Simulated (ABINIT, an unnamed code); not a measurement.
# A GW chain in ABINIT: HgO (P3_121), part 3 of 3

Wanted: ground state, empty states, screening and self-energy for HgO (P3_121).

ABINIT 10.8.3; PBEsol and many-body steps on it, plane waves. Known limits of the many-body steps: not at the basis limit; d shell near the gap, gap tends to lie low; no spin-orbit coupling; coarse k mesh.

So far. Step 3 (Bands along the symmetry lines): The gap is 1.211 eV, −0.009 eV from the run before at this level. Step 4 (Empty states on the mesh, 3×3×2 mesh, 369 bands): On this mesh the gap is 1.331 eV. The earlier step found 1.220 eV, so this mesh misses an edge.

## Step 5: Screening, 3×3×2 mesh, 337 bands, screening to 217.7 eV

The RPA dielectric matrix is built and inverted for each q.

This step: RPA screening on PBEsol, plane waves, norm-conserving pseudopotentials.

run.abi reads:

```
acell 3*1.0 Angstrom
rprim 
  3.614986260917 0.000000000021 0.000000000000
  -1.807493130477 3.130669936275 0.000000000000
  0.000000000000 0.000000000000 8.835367634000
ntypat 2
znucl 80 8
natom 6
typat 1 1 1 2 2 2
xred 
  0.240272300000 0.240272300000 0.500000000000
  0.000000000000 0.759727700000 0.166666666667
  0.759727700000 -0.000000000000 0.833333333333
  0.540606440000 0.540606440000 0.000000000000
  0.000000000000 0.459393560000 0.666666666667
  0.459393560000 -0.000000000000 0.333333333333
pp_dirpath "pseudos"
pseudos "Hg.upf, O.upf"
ecut 36
ngkpt 3 3 2
nshiftk 1
shiftk 0 0 0
kptopt 1
chksymbreak 0
istwfk *1
occopt 1
irdwfk 1
optdriver 3
nband 337
ecuteps 8
inclvkb 2
awtr 1
symchi 1
indata_prefix "in"
outdata_prefix "out"
tmpdata_prefix "tmp"
```

Started as:

```console
$ OMP_NUM_THREADS=1 mpirun -n 8 abinit run.abi > log
```

Numbers of over 12 decimals in the logs are rounded to 6 here.

What it wrote:

```text
.Version 10.8.3 of ABINIT. v10.8.2 released Aug 2026.

 Symmetries : space group P3_1 2 1 (#152); Bravais hP (primitive hexag.)
[... echo of the input left out ...]
== DATASET  1 ==================================================================
-   mpi_nproc: 8, omp_nthreads: 1 (-1 if OMP is not activated)

--- !DatasetInfo
iteration_state: {dtset: 1, }
dimensions: {natom: 6, nkpt: 6, mband: 337, nsppol: 1, nspinor: 1, nspden: 1, mpw: 6976, }
cutoff_energies: {ecut:  36.0, pawecutdg:  -1.0, }
electrons: {nelect:   7.80000000E+01, charge:   0.00000000E+00, occopt:   1.00000000E+00, tsmear:   1.00000000E-02, }

 SCREENING: Calculation of the susceptibility and dielectric matrices

 Based on a program developped by R.W. Godby, V. Olevano, G. Onida, and L. Reining.
 Incorporated in ABINIT by V. Olevano, G.-M. Rignanese, and M. Torrent.
.Using double precision arithmetic ; gwpc =  8

[... cell and pseudopotentials left out ...]
--------------------------------------------------------------------------------

 ==== K-mesh for the wavefunctions ====
 Number of points in the irreducible wedge :     6
[... list of points left out ...]
 Together with  6 symmetry operations and time-reversal symmetry
 yields    18 points in the full Brillouin Zone.

 ==== Q-mesh for the screening function ====
 Number of points in the irreducible wedge :     6
[... list of points left out ...]
 Together with  6 symmetry operations and time-reversal symmetry
 yields    18 points in the full Brillouin Zone.

 setmesh: FFT mesh size selected  =    24x   24x   72
          total number of points  =        41472

 vcoul_init : cutoff-mode = AUXILIARY_FUNCTION
 q-points for optical limit:   1
     1)      0.000010    0.000020    0.000030

- screening: taking advantage of time-reversal symmetry
- Maximum band index for partially occupied states nbvw = 39
- Remaining bands to be divided among processors   nbcw = 298
- Number of bands treated by each node ~37

 Number of electrons calculated from density =   78.0000; Expected =   78.0000
 average of density, n =  0.115592
 r_s =    1.2735
 omega_plasma =   32.7960 [eV]

 calculating chi0 at frequencies [eV] :
  1    0.000000E+00    0.000000E+00
  2    0.000000E+00    3.279596E+01

--------------------------------------------------------------------------------
  q-point number  1        q = ( 0.000000, 0.000000, 0.000000) [r.l.u.]
--------------------------------------------------------------------------------
[... chi0 elements left out ...]
 For q-point:  0.000010 0.000020 0.000030
  dielectric constant =   5.6219
  dielectric constant without local fields =   6.7089

  Average fulfillment of the sum rule on Im[epsilon] for q-point    1 :     85.06  [%]
[... wings left out ...]
  q-point number  2        q = ( 0.333333, 0.000000, 0.000000) [r.l.u.]
--------------------------------------------------------------------------------
[... chi0 elements left out ...]
  Average fulfillment of the sum rule on Im[epsilon] for q-point    2 :     85.62  [%]

 [... 4 further q-points ...]
```

Numbers from this step:

```yaml
eps_infinity_with_local_fields_on_this_mesh_along_the_program_s_q_direction: 5.622
the_same_without_local_fields: 6.709
plasma_frequency: 32.80 eV
plane_waves_in_the_screening_matrix: 771
```

Local fields lower ε∞ by 16 %. On a Γ-centred mesh this coarse the value itself is usually too large, while a short band sum pulls it down.

## Step 6: Self-energy, 3×3×2 mesh, 337 bands, screening to 217.7 eV

The self-energy is evaluated for the states that the input lists, and the levels follow from it, in one-shot runs by the linearised quasiparticle equation.

This step: G0W0 on PBEsol, plane waves, norm-conserving pseudopotentials.

run.abi, as its differences from that of step 5:

```diff
@@ -27,8 +27,17 @@
 irdwfk 1
-optdriver 3
+optdriver 4
 nband 337
+gwcalctyp 0
+ecutsigx 36
+symsigma 1
+nkptgw 2
+kptgw 
+  0.3333333333 0.0000000000 0.5000000000
+  0.0000000000 0.0000000000 0.0000000000
+bdgw 
+  38 41
+  38 42
 ecuteps 8
-inclvkb 2
-awtr 1
-symchi 1
+irdscr 1
+ppmodel 1
 indata_prefix "in"
```

What it wrote:

```text
.Version 10.8.3 of ABINIT. v10.8.2 released Aug 2026.

 Symmetries : space group P3_1 2 1 (#152); Bravais hP (primitive hexag.)
[... echo of the input left out ...]
== DATASET  1 ==================================================================
-   mpi_nproc: 8, omp_nthreads: 1 (-1 if OMP is not activated)

--- !DatasetInfo
iteration_state: {dtset: 1, }
dimensions: {natom: 6, nkpt: 6, mband: 337, nsppol: 1, nspinor: 1, nspden: 1, mpw: 6976, }
cutoff_energies: {ecut:  36.0, pawecutdg:  -1.0, }
electrons: {nelect:   7.80000000E+01, charge:   0.00000000E+00, occopt:   1.00000000E+00, tsmear:   1.00000000E-02, }

 SIGMA: Calculation of the GW corrections

 Based on a program developped by R.W. Godby, V. Olevano, G. Onida, and L. Reining.
 Incorporated in ABINIT by V. Olevano, G.-M. Rignanese, and M. Torrent.
.Using double precision arithmetic ; gwpc =  8

[... cell and pseudopotentials left out ...]
--------------------------------------------------------------------------------

 ==== K-mesh for the wavefunctions ====
 Number of points in the irreducible wedge :     6
[... list of points left out ...]
 Together with  6 symmetry operations and time-reversal symmetry
 yields    18 points in the full Brillouin Zone.

 ==== Q-mesh for screening function ====
 Number of points in the irreducible wedge :     6
[... list of points left out ...]
 Together with  6 symmetry operations and time-reversal symmetry
 yields    18 points in the full Brillouin Zone.

 vcoul_init : cutoff-mode = AUXILIARY_FUNCTION
 q-points for optical limit:   1
     1)      0.000010    0.000020    0.000030
 setmesh: FFT mesh size selected  =    32x   32x   96
          total number of points  =        98304

 Number of electrons calculated from density =   78.0000; Expected =   78.0000
 average of density, n =  0.115592
 r_s =    1.2735
 omega_plasma =   32.7960 [eV]

 === KS Band Gaps ===
  >>>> For spin  1
   Minimum direct gap =   1.3621 [eV], located at k-point      :   0.0000  0.0000  0.0000
   Fundamental gap    =   1.3316 [eV], Top of valence bands at :   0.3333  0.0000  0.5000
                                       Bottom of conduction at :   0.0000  0.0000  0.0000
 SIGMA fundamental parameters:
 PLASMON POLE MODEL  1
 number of plane-waves for SigmaX                 6939
 number of plane-waves for SigmaC and W            771
 number of plane-waves for wavefunctions          6939
 number of bands                                   337
 number of independent spin polarizations            1
 number of spinorial components                      1
 number of k-points in IBZ                           6
 number of q-points in IBZ                           6
 number of symmetry operations                       6
 number of k-points in BZ                           18
 number of q-points in BZ                           18
 number of frequencies for dSigma/dE                 9
 frequency step for dSigma/dE [eV]                0.25
 number of omega for Sigma on real axis              0
 max omega for Sigma on real axis  [eV]           0.00
 zcut for avoiding poles [eV]                     0.10

 EPSILON^-1 parameters (SCR file):
 dimension of the eps^-1 matrix on file            771
 dimension of the eps^-1 matrix used               771
 number of plane-waves for wavefunctions          6939
 number of bands                                   337
 number of q-points in IBZ                           6
 number of frequencies                               2
 number of real frequencies                          1
 number of imag frequencies                          1

 matrix elements of self-energy operator (all in [eV])

 Perturbative Calculation

--- !SelfEnergy_ee
iteration_state: {dtset: 1, }
kpoint     : [   0.333,    0.000,    0.500, ]
spin       : 1
KS_gap     :    2.959
QP_gap     :    4.108
Delta_QP_KS:    1.150
data: !SigmaeeData |
     Band     E0 <VxcDFT>   SigX SigC(E0)      Z dSigC/dE  Sig(E)    E-E0       E
       38   4.864 -19.910 -24.440   4.291   0.780  -0.283 -20.096  -0.186   4.677
       39   5.468 -20.469 -24.876   4.222   0.781  -0.281 -20.613  -0.144   5.323
       40   8.426 -17.785 -13.726  -2.818   0.809  -0.235 -16.780   1.005   9.432
       41   8.630 -16.635 -12.648  -2.845   0.812  -0.231 -15.707   0.927   9.558

--- !SelfEnergy_ee
iteration_state: {dtset: 1, }
kpoint     : [   0.000,    0.000,    0.000, ]
spin       : 1
KS_gap     :    1.362
QP_gap     :    2.347
Delta_QP_KS:    0.985
data: !SigmaeeData |
     Band     E0 <VxcDFT>   SigX SigC(E0)      Z dSigC/dE  Sig(E)    E-E0       E
       38   5.437 -20.565 -25.239   4.549   0.773  -0.293 -20.661  -0.096   5.341
       39   5.437 -20.565 -25.239   4.549   0.773  -0.293 -20.661  -0.096   5.341
       40   6.799 -20.737 -18.625  -0.998   0.798  -0.253 -19.849   0.889   7.688
       41   8.898 -16.825 -12.687  -2.987   0.813  -0.230 -15.889   0.936   9.835
       42   8.898 -16.825 -12.687  -2.987   0.813  -0.230 -15.889   0.936   9.835

== END DATASET(S) ==============================================================
================================================================================

 -outvars: echo values of variables after computation  --------
           etotal      0.0000000000E+00
            nband         337
             nkpt           6
          spgroup         152
 [... the other variables as echoed above ...]

 Calculation completed.
```

Numbers from this step:

```
G0W0 gap on the points computed              : 2.347 eV
starting gap on the mesh                     : 1.331 eV
k of the valence top                         : 0, 0, 0
k of the conduction bottom                   : 0, 0, 0
Z at the valence top                         : 0.773
Z at the conduction bottom                   : 0.798
least direct G0W0 gap on the computed points : 2.347 eV
```

The gap on the mesh goes from 1.33 eV to 2.35 eV, a correction of +1.02 eV. The start differs from the 1.22 eV found before because the two sample other k points.

Limits: finite bands, cutoff and mesh; d shell near the gap, gap tends to lie low; no spin-orbit coupling; coarse k mesh. v1 is the top filled band, c1 the lowest empty one. Levels before and after the correction, in eV, zero at the valence-band top of each column:

|  | conduction bottom | valence top |
| --- | --- | --- |
| Kohn-Sham | 1.33 | 0.00 |
| G0W0 | 2.35 | 0.00 |

|  | level | energy (eV) |
| --- | --- | --- |
| Kohn-Sham | Γ v2-v1 | -0.030 |
| Kohn-Sham | Γ c1 | 1.331 |
| Kohn-Sham | Γ c2-c3 | 3.431 |
| G0W0 | Γ v2-v1 | 0.000 |
| G0W0 | Γ c1 | 2.347 |
| G0W0 | Γ c2-c3 | 4.494 |

## Step 8: What came out

| Quantity | Value |
| --- | --- |
| PBEsol gap | 1.21 eV, indirect |
| G0W0 gap on the mesh | 2.35 eV |
| G0W0 gap over the zone (rigid shift) | 2.23 eV |
| GW settings | 3×3×2 mesh, 337 bands, screening to 217.7 eV, Godby-Needs plasmon pole |
| known limits | not at the basis limit; d shell near the gap, gap tends to lie low; no spin-orbit coupling; coarse k mesh |

G0W0 moves the gap on the mesh from 1.33 eV to 2.35 eV (+1.02 eV), with Z of 0.77 and 0.80 at the edges. The mesh misses the band edges by 0.12 eV in all; a rigid shift gives 2.23 eV for the zone. Local fields lower the RPA ε∞ on this mesh from 6.71 to 5.62; a Γ-centred mesh this coarse tends to raise both, most where the direct gap is narrow, while a short band sum lowers them. Only 2 of the mesh's irreducible points were corrected, so a valley elsewhere could overtake. Bands and cutoff are finite, so the gap is not at the basis limit. The miss can reach some tenths of an eV and take either sign; the mesh is an error of its own. In the G0W0 run levels were corrected at 2 k points alone, so a gap called «on the mesh» is the least over those, and an edge elsewhere would be missed. A denser mesh or path gives a starting gap of 1.21 eV: the GW mesh misses a band edge, so its gaps are not the fundamental one. The 3×3×2 mesh is coarse for this cell, which bears on the long-range parts of exchange and screening. A d shell, filled or nearly so, lies near the gap. One-shot GW converges very slowly in bands there, not always from below, and on a semilocal start the gap tends to come out low; starts rich in exact exchange can overshoot instead. The many-body steps are scalar-relativistic: spin-orbit coupling is not in them.

[Paths, hosts, dates, memory and timing lines, banners, echoed tables and standing remarks are left out of the program output.]

[Logs are printed without paths, hosts, clocks, repeated set-up lines and the standing remarks that a program may print on its own settings, such as how far it seeks lower states.]

[Runs of the session that timed out or met a known fault of the program may be left out.]

[Hosts, paths, dates, database ids (printed as entryN), source tags and the programs' standing remarks are cut or masked in the printed files.]

[G0W0 gaps are taken among the corrected bands and points alone; a level outside them can change the order at an edge.]

[Where the unnamed code stands beside ABINIT at settings called matched, ABINIT's density can come from a denser mesh and the files from another edition; pairs whose starting gaps differed by over 0.03 eV were left out, so agreement reads better than it is.]
